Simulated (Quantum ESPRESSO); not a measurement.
## NaTiO2 with spin–orbit coupling along several axes

Wanted: the anisotropy energy of NaTiO2 and its cost.

Method: PBE; plane waves with PseudoDojo 0.4.1 SR PBE standard potentials, then spin–orbit coupling on the fully relativistic files of the same set, in Quantum ESPRESSO 7.5.

This is a report of a sequence of runs, with most program output left out.

## (1) Set-up

The structure is trigonal, space group R-3m (No. 166). The conventional cell has a = 3.013 Å, b = 3.013 Å, c = 16.197 Å, α = 90.00°, β = 90.00°, γ = 120.00°. Nearest to Na lie 6 O at 2.35 Å. Ti has 6 O at 2.07 Å nearest. O has 3 Ti at 2.07 Å and 3 Na at 2.35 Å nearest. Farther neighbours and most contacts between anions are not listed.

Coordinates:

```cif
data_structure
_symmetry_space_group_name_H-M 'P 1'
_symmetry_Int_Tables_number 1
_cell_length_a 5.6724
_cell_length_b 5.6724
_cell_length_c 5.6724
_cell_angle_alpha 30.805
_cell_angle_beta 30.805
_cell_angle_gamma 30.805
_cell_volume 42.45
loop_
_atom_site_label
_atom_site_type_symbol
_atom_site_fract_x
_atom_site_fract_y
_atom_site_fract_z
_atom_site_occupancy
Na1 Na 0.00000 0.00000 0.00000 1
Ti2 Ti 0.50000 0.50000 0.50000 1
O3 O 0.76380 0.76380 0.76380 1
O4 O 0.23620 0.23620 0.23620 1
```

The cell comes from Materials Project 2023-11-01, a database of computed structures, and need not be the stable phase.

## (2) Collinear run on scalar-relativistic files

pw.in reads:

```
&CONTROL
  calculation = 'scf'
  prefix = 'pwscf'
  outdir = './tmp'
  pseudo_dir = './pseudo'
  disk_io = 'low'
/
&SYSTEM
  ibrav = 0
  celldm(1) = 8
  nat = 4
  ntyp = 3
  ecutwfc = 66
  nbnd = 25
  occupations = 'smearing'
  smearing = 'fd'
  degauss = 0.00734986
  nspin = 2
  starting_magnetization(1) = 0
  starting_magnetization(2) = 0.0833
  starting_magnetization(3) = 0
/
&ELECTRONS
  conv_thr = 8d-11
  electron_maxstep = 150
  mixing_beta = 0.3
/
ATOMIC_SPECIES
Na     22.9898 Na.upf
Ti     47.8670 Ti.upf
O      15.9990 O.upf
CELL_PARAMETERS alat
   0.3558806527754    0.2054677906754    1.2753396637647
  -0.3558806527754    0.2054677906754    1.2753396637647
   0.0000000000000   -0.4109355813744    1.2753396637647
ATOMIC_POSITIONS crystal
Na      0.0000000000    0.0000000000    0.0000000000
Ti      0.5000000000    0.5000000000    0.5000000000
O       0.7638036100    0.7638036100    0.7638036100
O       0.2361963900    0.2361963900    0.2361963900
K_POINTS automatic
8 8 8 0 0 0
```

Run with:

```bash
$ OMP_NUM_THREADS=1 mpirun -n 4 pw.x -nk 4 -in pw.in > pw.out
```

It took 2.7 min on 4 MPI ranks of Intel Xeon 6975P-C (Granite Rapids), shared host; peak memory 0.59 GiB.

Spin moment in the atom's sphere by atom:

```
atom  spin moment in the atom's sphere (μB)
 Na1                                  0.001
 Ti2                                  0.463
  O3                                  0.010
  O4                                  0.010
```

Numbers from this step:

| Item | Value |
| --- | --- |
| smearing term TS | 0.06174 eV |
| magnetization | 0.702 μB |
| absolute magnetization | 0.717 μB |
| final state | ferromagnetic |

## (3) One pass along [001] on 10×10×10

Each pass runs in a folder of its own that holds a copy of a collinear save from that input. The collinear spin density is turned to the axis, and its potential is diagonalised once with spin–orbit coupling on fully relativistic PseudoDojo files; the sums over occupied states, with the smearing term, are then compared.

pass.in reads:

```
&CONTROL
  calculation = 'nscf'
  prefix = 'pwscf'
  outdir = './tmp'
  pseudo_dir = './pseudo_fr'
  disk_io = 'nowf'
/
&SYSTEM
  ibrav = 0
  celldm(1) = 8
  nat = 4
  ntyp = 3
  ecutwfc = 66
  nbnd = 50
  occupations = 'smearing'
  smearing = 'fd'
  degauss = 0.00734986
  noncolin = .true.
  lspinorb = .true.
  lforcet = .true.
  starting_magnetization(1) = 0
  angle1(1) = 0
  angle2(1) = -0
  starting_magnetization(2) = 0.0833
  angle1(2) = 0
  angle2(2) = -0
  starting_magnetization(3) = 0
  angle1(3) = 0
  angle2(3) = -0
/
&ELECTRONS
  conv_thr = 8d-11
  electron_maxstep = 150
  mixing_beta = 0.3
  startingpot = 'file'
  startingwfc = 'random'
  diago_thr_init = 1d-09
  diago_full_acc = .true.
/
ATOMIC_SPECIES
Na     22.9898 Na.upf
Ti     47.8670 Ti.upf
O      15.9990 O.upf
CELL_PARAMETERS alat
   0.3558806527754    0.2054677906754    1.2753396637647
  -0.3558806527754    0.2054677906754    1.2753396637647
   0.0000000000000   -0.4109355813744    1.2753396637647
ATOMIC_POSITIONS crystal
Na      0.0000000000    0.0000000000    0.0000000000
Ti      0.5000000000    0.5000000000    0.5000000000
O       0.7638036100    0.7638036100    0.7638036100
O       0.2361963900    0.2361963900    0.2361963900
K_POINTS automatic
10 10 10 0 0 0
```

Run with:

```bash
$ OMP_NUM_THREADS=1 mpirun -n 4 pw.x -nk 4 -in pass.in > pass.out
```

Run time: 3.8 min. Hardware: 4 MPI ranks; peak memory 0.44 GiB; 15 min of CPU time.

## (4) One pass along [100] on 10×10×10

pass.in: that of step 3 with these lines changed.

```diff
@@ -21,10 +21,10 @@
   starting_magnetization(1) = 0
-  angle1(1) = 0
-  angle2(1) = -0
+  angle1(1) = 90
+  angle2(1) = 0
   starting_magnetization(2) = 0.0833
-  angle1(2) = 0
-  angle2(2) = -0
+  angle1(2) = 90
+  angle2(2) = 0
   starting_magnetization(3) = 0
-  angle1(3) = 0
-  angle2(3) = -0
+  angle1(3) = 90
+  angle2(3) = 0
 /
```

Run time: 9.8 min. Hardware: 4 MPI ranks; peak memory 0.44 GiB.

## (5) One pass along (0.87 0.50 0.00) on 10×10×10

pass.in: that of step 4 with these lines changed.

```diff
@@ -22,9 +22,9 @@
   angle1(1) = 90
-  angle2(1) = 0
+  angle2(1) = 30
   starting_magnetization(2) = 0.0833
   angle1(2) = 90
-  angle2(2) = 0
+  angle2(2) = 30
   starting_magnetization(3) = 0
   angle1(3) = 90
-  angle2(3) = 0
+  angle2(3) = 30
 /
```

Elapsed: 9.8 min, on 4 MPI ranks; peak memory 0.44 GiB; 39 min of CPU time.

## (6) The smearing term

The sum of energies times occupations is what pw.x prints as eband (for fewer than 100 k points). With Fermi–Dirac smearing the quantity to compare holds −TS as well, computed here from the energies and weights in the run's XML file (meV a cell, from the first axis, mesh 10×10×10):

```csv
axis,plain sum,−TS,free energy
[001],0.0000,0.0000,0.0000
[100],-0.0129,0.0020,-0.0108
(0.87 0.50 0.00),-0.0129,0.0020,-0.0108
```

## (7) Spin–orbit coupling, moments along [001]

Fully relativistic PseudoDojo files and two-component spinors; the moments start along the axis and are free to turn.

pw.in reads:

```
&CONTROL
  calculation = 'scf'
  prefix = 'pwscf'
  outdir = './tmp'
  pseudo_dir = './pseudo_fr'
  disk_io = 'nowf'
/
&SYSTEM
  ibrav = 0
  nat = 4
  ntyp = 3
  ecutwfc = 66
  nbnd = 50
  occupations = 'smearing'
  smearing = 'fd'
  degauss = 0.00734986
  noncolin = .true.
  lspinorb = .true.
  starting_magnetization(1) = 0
  starting_magnetization(2) = 0.0833
  angle1(2) = 0
  angle2(2) = -0
  starting_magnetization(3) = 0
/
&ELECTRONS
  conv_thr = 8d-11
  electron_maxstep = 150
  mixing_beta = 0.3
/
ATOMIC_SPECIES
Na     22.9898 Na.upf
Ti     47.8670 Ti.upf
O      15.9990 O.upf
CELL_PARAMETERS bohr
   2.8470452222    1.6437423254   10.2027173101
  -2.8470452222    1.6437423254   10.2027173101
   0.0000000000   -3.2874846510   10.2027173101
ATOMIC_POSITIONS crystal
Na      0.0000000000    0.0000000000    0.0000000000
Ti      0.5000000000    0.5000000000    0.5000000000
O       0.7638036100    0.7638036100    0.7638036100
O       0.2361963900    0.2361963900    0.2361963900
K_POINTS automatic
8 8 8 0 0 0
HUBBARD {ortho-atomic}
U Ti-3d 0.0001
```

Run with:

```bash
$ OMP_NUM_THREADS=1 mpirun -n 4 pw.x -nk 4 -in pw.in > pw.out
```

Elapsed: 5.7 min, on 4 MPI ranks; peak memory 0.98 GiB; 23 min of CPU time.

Spin moment in the atom's sphere by atom:

```
atom  x (μB)  y (μB)  z (μB)   size
 Na1   0.000   0.000   0.001  0.001
 Ti2   0.000   0.000   0.462  0.462
  O3   0.000   0.000   0.010  0.010
  O4   0.000   0.000   0.010  0.010
```

Numbers from this step:

* smearing term TS: 0.06177 eV
* magnetization: 0, 0, 0.7 μB
* absolute magnetization: 0.716 μB
* final state: ferromagnetic

Orbital moments, from the spinor occupation matrices of the projected shells that the run saves (a U of 0.0001 eV is typed only to have them written):

```csv
atom,"spin moment along the axis, in the sphere (μB)","orbital moment along the axis, projected shell (μB)"
Ti2,0.462,-0.009
```

## (8) Spin–orbit coupling, moments along [100]

pw.in: that of step 7 with these lines changed.

```diff
@@ -20,4 +20,4 @@
   starting_magnetization(2) = 0.0833
-  angle1(2) = 0
-  angle2(2) = -0
+  angle1(2) = 90
+  angle2(2) = 0
   starting_magnetization(3) = 0
```

The job ended after 13 min (4 MPI ranks; peak memory 1.4 GiB; 53 min of CPU time).

Spin moment in the atom's sphere by atom:

```csv
atom,x (μB),y (μB),z (μB),size
Na1,0.001,0.000,0.000,0.001
Ti2,0.463,0.000,0.000,0.463
O3,0.010,0.000,0.000,0.010
O4,0.010,0.000,0.000,0.010
```

Read from the output:

```
smearing term TS       : 0.06177 eV
magnetization          : 0.701, 0, 0 μB
absolute magnetization : 0.716 μB
final state            : ferromagnetic
```

Orbital moments, from the spinor occupation matrices of the projected shells that the run saves:

```
atom  spin moment along the axis, in the sphere (μB)  orbital moment along the axis, projected shell (μB)
 Ti2                                           0.463                                               -0.013
```

## (9) Spin–orbit coupling, moments along (0.87 0.50 0.00)

pw.in: that of step 8 with these lines changed.

```diff
@@ -21,3 +21,3 @@
   angle1(2) = 90
-  angle2(2) = 0
+  angle2(2) = 30.001
   starting_magnetization(3) = 0
```

The job ended after 23 min (4 MPI ranks; peak memory 2.1 GiB).

Spin moment in the atom's sphere by atom:

```
atom  x (μB)  y (μB)  z (μB)   size
 Na1   0.001   0.000   0.000  0.001
 Ti2   0.401   0.231   0.000  0.462
  O3   0.009   0.005   0.000  0.010
  O4   0.009   0.005   0.000  0.010
```

Read from the output:

```
smearing term TS       : 0.06177 eV
magnetization          : 0.607, 0.35, 0 μB
absolute magnetization : 0.716 μB
final state            : ferromagnetic
```

Orbital moments, from the spinor occupation matrices of the projected shells that the run saves:

```csv
atom,"spin moment along the axis, in the sphere (μB)","orbital moment along the axis, projected shell (μB)"
Ti2,0.462,-0.013
```

## (10) Side by side

A pass yields neither state nor moment: for the force theorem these columns are the collinear run's. Anisotropy, by row:

```
            way      mesh              axis          state  energy less the first axis' (meV a primitive cell)  largest spin moment (μB)  CPU time (s)
  force theorem  10x10x10             [001]  ferromagnetic                                                   0                    0.4631         912.9
  force theorem  10x10x10             [100]  ferromagnetic                                            -0.01083                    0.4631          2360
  force theorem  10x10x10  (0.87 0.50 0.00)  ferromagnetic                                            -0.01083                    0.4631          2343
self-consistent     8x8x8             [001]  ferromagnetic                                                   0                    0.4623          1365
self-consistent     8x8x8             [100]  ferromagnetic                                            -0.01049                    0.4625          3189
self-consistent     8x8x8  (0.87 0.50 0.00)  ferromagnetic                                            -0.01049                    0.4625          5436
```

## (11) Results

| Quantity | Value |
| --- | --- |
| state | ferromagnetic |
| largest spin moment | 0.463 μB |
| easy axis of those tried, on this mesh | not resolved |
| energy along [100] less [001] (self-consistent) | -0.0105 meV a primitive cell, -0.040 MJ/m³ |
| orbital moment of Ti2 along its spin, axis [001] | -0.00878 μB |

What this shows: On 10×10×10, leaving out the smearing term would shift a difference by 0.0020 meV, against 0.011 meV for the largest. The orbital moment of the largest spin is almost quenched. Differences this small usually change with the mesh, so the easy axis is taken as not resolved. One mesh cannot show that the size is converged, and with itinerant moments even the sign can change with the mesh. Self-consistent runs on 8×8×8 give -0.010 meV in 2.8 h of CPU time; the passes of the force theorem on 10×10×10 give -0.011 meV in 1.6 h. Shape anisotropy is not included. The moments were started parallel in the primitive cell; if the crystal orders otherwise, its anisotropy is another. Energies are free energies at an electronic temperature of 1160 K, which lowers moments and differences where the moments are itinerant. No Hubbard term acts here. In such compounds local and semilocal functionals without one often delocalise the d electrons, and can shrink or lose moments and miss the size, sign and order of the couplings. The cutoff lies under the 88 Ry that these files are usually run at. The smearing term is large for its width, so states at the Fermi level are partly filled: at this level the cell is a metal or has a gap of a few widths at most.

[Logs and program files are shortened in this print: banners, set-up blocks, solver, clock and traceback lines can be left out without a mark of their own.]

[Logs are printed without paths, hosts, clocks, repeated set-up lines and the standing remarks that a program may print on its own settings, such as how far it seeks lower states.]

[Hosts, paths, dates, database ids (printed as entryN), source tags and the programs' standing remarks are cut or masked in the printed files.]

[Where a cell is said to come from a database of computed structures, the database is the Materials Project.]
